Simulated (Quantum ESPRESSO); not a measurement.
# Optical response of SnS2 (Berndtite-2T), part 2 of 3

Aim: the dielectric function of SnS2 (Berndtite-2T), and the optical constants that follow from it. The cell comes from an older database entry, whose edges can differ from later determinations, mostly by under a per cent.

Quantum ESPRESSO 7.5; DFT, PBE, plane waves with norm-conserving potentials (PseudoDojo), scalar-relativistic, independent-particle optical response without local fields and without the non-local commutator.

So far. Step 2 (Ground state): There is a gap, 1.44 eV on this mesh (points off the mesh can give less), so no carriers' term is needed.

The database entry behind the starting cell differs from later determinations by our own check (c about 0.5 % short), so it need not match the best structure at ambient conditions.

### 3. Ground state with the final occupations

Level of this step: DFT, PBE, plane waves with norm-conserving potentials (PseudoDojo), scalar-relativistic, ground state (Quantum ESPRESSO).

The ground state once more, with the occupations that the first run showed to fit.

scf.in reads:

```
&control
  calculation = 'scf'
  prefix = 'x'
  outdir = './tmp'
  pseudo_dir = './'
  verbosity = 'high'
/
&system
  ibrav = 0
  nat = 3
  ntyp = 2
  ecutwfc = 70
  occupations = 'fixed'
/
&electrons
  conv_thr = 1e-09
  electron_maxstep = 100
/
ATOMIC_SPECIES
  Sn 1.0 Sn.upf
  S 1.0 S.upf
CELL_PARAMETERS angstrom
  3.639000000016 0.000000000000 0.000000000000
  -1.819500000008 3.151466444386 0.000000000000
  0.000000000000 0.000000000000 5.868000000000
ATOMIC_POSITIONS crystal
  Sn 0.000000000000 0.000000000000 0.000000000000
  S 0.666666666667 0.333333333333 0.750000000000
  S 0.333333333333 0.666666666667 0.250000000000
K_POINTS automatic
  7 7 4 0 0 0
```

Launch:

```
$ mpirun -n 4 pw.x -nk 4 -in scf.in
```

What it wrote:

```text
[banner, memory and clock lines left out]

     using ibrav=0 with symmetry is DISCOURAGED, use correct ibrav instead

     G-vector sticks info

     bravais-lattice index     =            0
     lattice parameter (alat)  =       6.8767  a.u.
     unit-cell volume          =     454.1313 (a.u.)^3
     number of atoms/cell      =            3
     number of atomic types    =            2
     number of electrons       =        26.00
     number of Kohn-Sham states=           13
     kinetic-energy cutoff     =      70.0000  Ry
     charge density cutoff     =     280.0000  Ry
     scf convergence threshold =      1.0E-09
     mixing beta               =       0.7000
     number of iterations used =            8  plain     mixing
     Exchange-correlation= PBE
                           (   1   4   3   4   0   0   0)

     celldm(1)=   6.876713  celldm(2)=   0.000000  celldm(3)=   0.000000
     celldm(4)=   0.000000  celldm(5)=   0.000000  celldm(6)=   0.000000

     crystal axes: (cart. coord. in units of alat)
               a(1) = (   1.000000   0.000000   0.000000 )
               a(2) = (  -0.500000   0.866025   0.000000 )
               a(3) = (   0.000000   0.000000   1.612531 )

     reciprocal axes: (cart. coord. in units 2 pi/alat)
               b(1) = (  1.000000  0.577350 -0.000000 )
               b(2) = (  0.000000  1.154701  0.000000 )
               b(3) = (  0.000000 -0.000000  0.620143 )

     ./Sn.upf
     Pseudo is Norm-conserving + core correction, Zval = 14.0
     Generated using ONCVPSP code by D. R. Hamann
     Using radial grid of 1628 points,  6 beta functions with:
                l(1) =   0
                l(2) =   0
                l(3) =   1
                l(4) =   1
                l(5) =   2
                l(6) =   2

     ./S.upf
     Pseudo is Norm-conserving + core correction, Zval =  6.0
     Generated using ONCVPSP code by D. R. Hamann
     Using radial grid of 1146 points,  6 beta functions with:
                l(1) =   0
                l(2) =   0
                l(3) =   1
                l(4) =   1
                l(5) =   2
                l(6) =   2

     atomic species   valence    mass     pseudopotential
     Sn               14.00     1.00000     Sn( 1.00)
     S                 6.00     1.00000     S ( 1.00)

     12 Sym. Ops., with inversion, found

                                    s                        frac. trans.

     [... symmetry matrices left out ...]
   Cartesian axes

     site n.     atom                  positions (alat units)
         1        Sn     tau(   1) = (   0.0000000   0.0000000   0.0000000  )
         2        S      tau(   2) = (   0.5000000   0.2886751   1.2093982  )
         3        S      tau(   3) = (  -0.0000000   0.5773503   0.4031327  )

   Crystallographic axes

     site n.     atom                  positions (cryst. coord.)
         1        Sn     tau(   1) = (  0.0000000  0.0000000  0.0000000  )
         2        S      tau(   2) = (  0.6666667  0.3333333  0.7500000  )
         3        S      tau(   3) = (  0.3333333  0.6666667  0.2500000  )

     number of k points=    28
                       cart. coord. in units 2pi/alat
        k(    1) = (   0.0000000   0.0000000   0.0000000), wk =   0.0102041
        k(    2) = (   0.0000000   0.0000000   0.1550358), wk =   0.0204082
        k(    3) = (   0.0000000   0.0000000  -0.3100716), wk =   0.0102041
        k(    4) = (   0.0000000   0.1649572   0.0000000), wk =   0.0612245
        k(    5) = (   0.0000000   0.1649572   0.1550358), wk =   0.0612245
        k(    6) = (   0.0000000   0.1649572  -0.3100716), wk =   0.0612245
        k(    7) = (   0.0000000   0.3299144   0.0000000), wk =   0.0612245
        k(    8) = (   0.0000000   0.3299144   0.1550358), wk =   0.0612245
        k(    9) = (   0.0000000   0.3299144  -0.3100716), wk =   0.0612245
        k(   10) = (   0.0000000   0.4948717   0.0000000), wk =   0.0612245
        k(   11) = (   0.0000000   0.4948717   0.1550358), wk =   0.0612245
        k(   12) = (   0.0000000   0.4948717  -0.3100716), wk =   0.0612245
        k(   13) = (   0.1428571   0.2474358   0.0000000), wk =   0.0612245
        k(   14) = (   0.1428571   0.2474358   0.1550358), wk =   0.1224490
        k(   15) = (   0.1428571   0.2474358  -0.3100716), wk =   0.0612245
        k(   16) = (   0.1428571   0.4123930   0.0000000), wk =   0.1224490
[...]
cryst. coord.
[...]
k(   21) = (   0.1428571   0.4285714  -0.5000000), wk =   0.0612245
        k(   22) = (   0.2857143   0.2857143   0.0000000), wk =   0.0612245
        k(   23) = (   0.2857143   0.2857143   0.2500000), wk =   0.1224490
        k(   24) = (   0.2857143   0.2857143  -0.5000000), wk =   0.0612245
        k(   25) = (   0.0000000   0.1428571  -0.2500000), wk =   0.0612245
        k(   26) = (   0.0000000   0.2857143  -0.2500000), wk =   0.0612245
        k(   27) = (   0.0000000   0.4285714  -0.2500000), wk =   0.0612245
        k(   28) = (  -0.1428571   0.4285714  -0.2500000), wk =   0.1224490

     Dense  grid:    35915 G-vectors     FFT dimensions: (  40,  40,  60)

     Initial potential from superposition of free atoms

     starting charge      25.9984, renormalised to      26.0000
     Starting wfcs are   17 randomized atomic wfcs

     Self-consistent Calculation

     iteration #  1     ecut=    70.00 Ry     beta= 0.70
     Davidson diagonalization with overlap

            59 MiB given to the printing process from OS
            32 MiB allocation reported by mallinfo(arena+hblkhd)
------------------
     ethr =  1.00E-02,  avg # of iterations =  2.0

     Threshold (ethr) on eigenvalues was too large:
     Diagonalizing with lowered threshold

     Davidson diagonalization with overlap

            64 MiB given to the printing process from OS
            35 MiB allocation reported by mallinfo(arena+hblkhd)
------------------
     ethr =  6.05E-04,  avg # of iterations =  2.0

     total energy              =    -201.77882377 Ry
     estimated scf accuracy    <       0.14238066 Ry

     iteration #  2     ecut=    70.00 Ry     beta= 0.70
     Davidson diagonalization with overlap

            74 MiB given to the printing process from OS
            45 MiB allocation reported by mallinfo(arena+hblkhd)
------------------
     ethr =  5.48E-04,  avg # of iterations =  3.7

     total energy              =    -201.80975502 Ry
     estimated scf accuracy    <       0.12454224 Ry

     iteration #  3     ecut=    70.00 Ry     beta= 0.70
     Davidson diagonalization with overlap

            75 MiB given to the printing process from OS
            46 MiB allocation reported by mallinfo(arena+hblkhd)
------------------
     ethr =  4.79E-04,  avg # of iterations =  2.5

     total energy              =    -201.83608114 Ry
     estimated scf accuracy    <       0.00264044 Ry

     iteration #  4     ecut=    70.00 Ry     beta= 0.70
     Davidson diagonalization with overlap

            76 MiB given to the printing process from OS
            47 MiB allocation reported by mallinfo(arena+hblkhd)
------------------
     ethr =  1.02E-05,  avg # of iterations =  3.9

     total energy              =    -201.83729766 Ry
     estimated scf accuracy    <       0.00059930 Ry

     iteration #  5     ecut=    70.00 Ry     beta= 0.70
     Davidson diagonalization with overlap

            77 MiB given to the printing process from OS
            48 MiB allocation reported by mallinfo(arena+hblkhd)
------------------
     ethr =  2.31E-06,  avg # of iterations =  2.4

     total energy              =    -201.83739374 Ry
     estimated scf accuracy    <       0.00000675 Ry

     iteration #  6     ecut=    70.00 Ry     beta= 0.70
     Davidson diagonalization with overlap

            78 MiB given to the printing process from OS
            50 MiB allocation reported by mallinfo(arena+hblkhd)
------------------
     ethr =  2.60E-08,  avg # of iterations =  5.0

     total energy              =    -201.83740030 Ry
     estimated scf accuracy    <       0.00000731 Ry

     iteration #  7     ecut=    70.00 Ry     beta= 0.70
     Davidson diagonalization with overlap

            79 MiB given to the printing process from OS
            51 MiB allocation reported by mallinfo(arena+hblkhd)
------------------
     ethr =  2.60E-08,  avg # of iterations =  3.1

     total energy              =    -201.83740220 Ry
     estimated scf accuracy    <       0.00000010 Ry

     iteration #  8     ecut=    70.00 Ry     beta= 0.70
     Davidson diagonalization with overlap

            80 MiB given to the printing process from OS
            52 MiB allocation reported by mallinfo(arena+hblkhd)
------------------
     ethr =  3.98E-10,  avg # of iterations =  4.1

     total energy              =    -201.83740219 Ry
     estimated scf accuracy    <       0.00000011 Ry

     iteration #  9     ecut=    70.00 Ry     beta= 0.70
     Davidson diagonalization with overlap

            81 MiB given to the printing process from OS
            53 MiB allocation reported by mallinfo(arena+hblkhd)
------------------
     ethr =  3.98E-10,  avg # of iterations =  2.8

     total energy              =    -201.83740221 Ry
     estimated scf accuracy    <          1.0E-09 Ry

     iteration # 10     ecut=    70.00 Ry     beta= 0.70
     Davidson diagonalization with overlap

            83 MiB given to the printing process from OS
            54 MiB allocation reported by mallinfo(arena+hblkhd)
------------------
     ethr =  4.04E-12,  avg # of iterations =  5.2

     total energy              =    -201.83740222 Ry
     estimated scf accuracy    <          4.6E-09 Ry

     iteration # 11     ecut=    70.00 Ry     beta= 0.70
     Davidson diagonalization with overlap

            83 MiB given to the printing process from OS
            54 MiB allocation reported by mallinfo(arena+hblkhd)
------------------
     ethr =  4.04E-12,  avg # of iterations =  4.0

     End of self-consistent calculation

          k = 0.0000 0.0000 0.0000 (  4475 PWs)   bands (ev):

   -14.1957 -14.1957 -14.1509 -14.1233 -14.1233  -7.0865  -4.9941   1.1253
     6.1501   6.1501   6.4143   6.4143   6.8079

     occupation numbers
     1.0000   1.0000   1.0000   1.0000   1.0000   1.0000   1.0000   1.0000
     1.0000   1.0000   1.0000   1.0000   1.0000

          k = 0.0000 0.0000 0.1550 (  4458 PWs)   bands (ev):

   -14.1957 -14.1957 -14.1508 -14.1233 -14.1233  -7.0067  -5.1784   1.5961
     5.7963   6.0981   6.0981   6.4915   6.4915

     occupation numbers
     1.0000   1.0000   1.0000   1.0000   1.0000   1.0000   1.0000   1.0000
     1.0000   1.0000   1.0000   1.0000   1.0000

          k = 0.0000 0.0000-0.3101 (  4458 PWs)   bands (ev):

   -14.1957 -14.1957 -14.1507 -14.1233 -14.1233  -6.9126  -5.3696   2.2255
     4.8557   6.0615   6.0615   6.5538   6.5538

     occupation numbers
     1.0000   1.0000   1.0000   1.0000   1.0000   1.0000   1.0000   1.0000
     1.0000   1.0000   1.0000   1.0000   1.0000

          k = 0.0000 0.1650 0.0000 (  4482 PWs)   bands (ev):

   -14.2082 -14.1830 -14.1419 -14.1316 -14.1230  -6.8564  -4.8369   1.1799
     4.5870   5.5090   5.6210   6.6486   6.7824

     occupation numbers
     1.0000   1.0000   1.0000   1.0000   1.0000   1.0000   1.0000   1.0000
     1.0000   1.0000   1.0000   1.0000   1.0000

     [... further k points left out ...]

     highest occupied level (ev):     6.8079

!    total energy              =    -201.83740222 Ry
     estimated scf accuracy    <          1.9E-11 Ry

     The total energy is the sum of the following terms:
     one-electron contribution =     -83.86590774 Ry
     hartree contribution      =      56.51407773 Ry
     xc contribution           =     -56.91288482 Ry
     ewald contribution        =    -117.57268739 Ry

     convergence has been achieved in  11 iterations

     XML data file, charge density, pseudopotentials, collected wavefunctions

                                        0.00s GPU  (     385 calls)
```

It took 10 s on 4 MPI ranks of Arm Neoverse V1, shared host; peak memory 0.08 GiB.

### 4. Bands on the whole mesh, 10×10×6

At the fixed density, many empty bands are solved on the mesh of the response, since the spectrum sums over them.

This step: DFT, PBE, plane waves with norm-conserving potentials (PseudoDojo), scalar-relativistic, bands at fixed density (Quantum ESPRESSO 7.5).

nscf.in, as its differences from scf.in of step 3:

```diff
@@ -1,3 +1,3 @@
 &control
-  calculation = 'scf'
+  calculation = 'nscf'
   prefix = 'x'
@@ -5,3 +5,2 @@
   pseudo_dir = './'
-  verbosity = 'high'
 /
@@ -13,2 +12,5 @@
   occupations = 'fixed'
+  nbnd = 40
+  nosym = .true.
+  noinv = .true.
 /
@@ -17,2 +19,3 @@
   electron_maxstep = 100
+  diago_full_acc = .true.
 /
@@ -30,2 +33,2 @@
 K_POINTS automatic
-  7 7 4 0 0 0
+  10 10 6 0 0 0
```

Launch:

```
$ mpirun -n 4 pw.x -nk 4 -in nscf.in
```

What it wrote:

```text
[banner, memory and clock lines left out]

     Atomic positions and unit cell read from directory:

     G-vector sticks info

     bravais-lattice index     =            0
     lattice parameter (alat)  =       6.8767  a.u.
     unit-cell volume          =     454.1313 (a.u.)^3
     number of atoms/cell      =            3
     number of atomic types    =            2
     number of electrons       =        26.00
     number of Kohn-Sham states=           40
     kinetic-energy cutoff     =      70.0000  Ry
     charge density cutoff     =     280.0000  Ry
     Exchange-correlation= PBE
                           (   1   4   3   4   0   0   0)

     celldm(1)=   6.876713  celldm(2)=   0.000000  celldm(3)=   0.000000
     celldm(4)=   0.000000  celldm(5)=   0.000000  celldm(6)=   0.000000

     crystal axes: (cart. coord. in units of alat)
               a(1) = (   1.000000   0.000000   0.000000 )
               a(2) = (  -0.500000   0.866025   0.000000 )
               a(3) = (   0.000000   0.000000   1.612531 )

     reciprocal axes: (cart. coord. in units 2 pi/alat)
               b(1) = (  1.000000  0.577350 -0.000000 )
               b(2) = (  0.000000  1.154701  0.000000 )
               b(3) = (  0.000000 -0.000000  0.620143 )

     ./Sn.upf
     Pseudo is Norm-conserving + core correction, Zval = 14.0
     Generated using ONCVPSP code by D. R. Hamann
     Using radial grid of 1628 points,  6 beta functions with:
                l(1) =   0
                l(2) =   0
                l(3) =   1
                l(4) =   1
                l(5) =   2
                l(6) =   2

     ./S.upf
     Pseudo is Norm-conserving + core correction, Zval =  6.0
     Generated using ONCVPSP code by D. R. Hamann
     Using radial grid of 1146 points,  6 beta functions with:
                l(1) =   0
                l(2) =   0
                l(3) =   1
                l(4) =   1
                l(5) =   2
                l(6) =   2

     atomic species   valence    mass     pseudopotential
     Sn               14.00     1.00000     Sn( 1.00)
     S                 6.00     1.00000     S ( 1.00)

     No symmetry found

   Cartesian axes

     site n.     atom                  positions (alat units)
         1        Sn     tau(   1) = (   0.0000000   0.0000000   0.0000000  )
         2        S      tau(   2) = (   0.5000000   0.2886751   1.2093982  )
         3        S      tau(   3) = (  -0.0000000   0.5773503   0.4031327  )

     number of k points=   600

     Number of k-points >= 100: set verbosity='high' to print them.

     Dense  grid:    35915 G-vectors     FFT dimensions: (  40,  40,  60)

     The potential is recalculated from file :

     Starting wfcs are   17 randomized atomic wfcs +   23 random wfcs

     Band Structure Calculation
     Davidson diagonalization with overlap

     ethr =  3.85E-12,  avg # of iterations = 51.5

     End of band structure calculation

     Number of k-points >= 100: set verbosity='high' to print the bands.

     highest occupied, lowest unoccupied level (ev):     6.8079    8.2215

     XML data file, pseudopotentials, collected wavefunctions

                                        0.00s GPU  (    8289 calls)

[... left out ...]
ulation
     Davidson diagonalization with overlap

     ethr =  3.85E-12,  avg # of iterations = 51.5

     End of band structure calculation

     Number of k-points >= 100: set verbosity='high' to print the bands.

     highest occupied, lowest unoccupied level (ev):     6.8079    8.2215

     XML data file, pseudopotentials, collected wavefunctions

                                        0.00s GPU  (    8289 calls)
```

Wall time 7.3 min (4 MPI ranks); peak memory 0.07 GiB; 29 min of CPU time.

(Part 2 of 3 ends here.)

[Machine, clock, banner and «Message from routine» lines are left out of the logs.]

[Logs are printed without paths, hosts, clocks, repeated set-up lines and the standing remarks that a program may print on its own settings, such as how far it seeks lower states.]

[Hosts, paths, dates, database ids (printed as entryN), source tags and the programs' standing remarks are cut or masked in the printed files.]
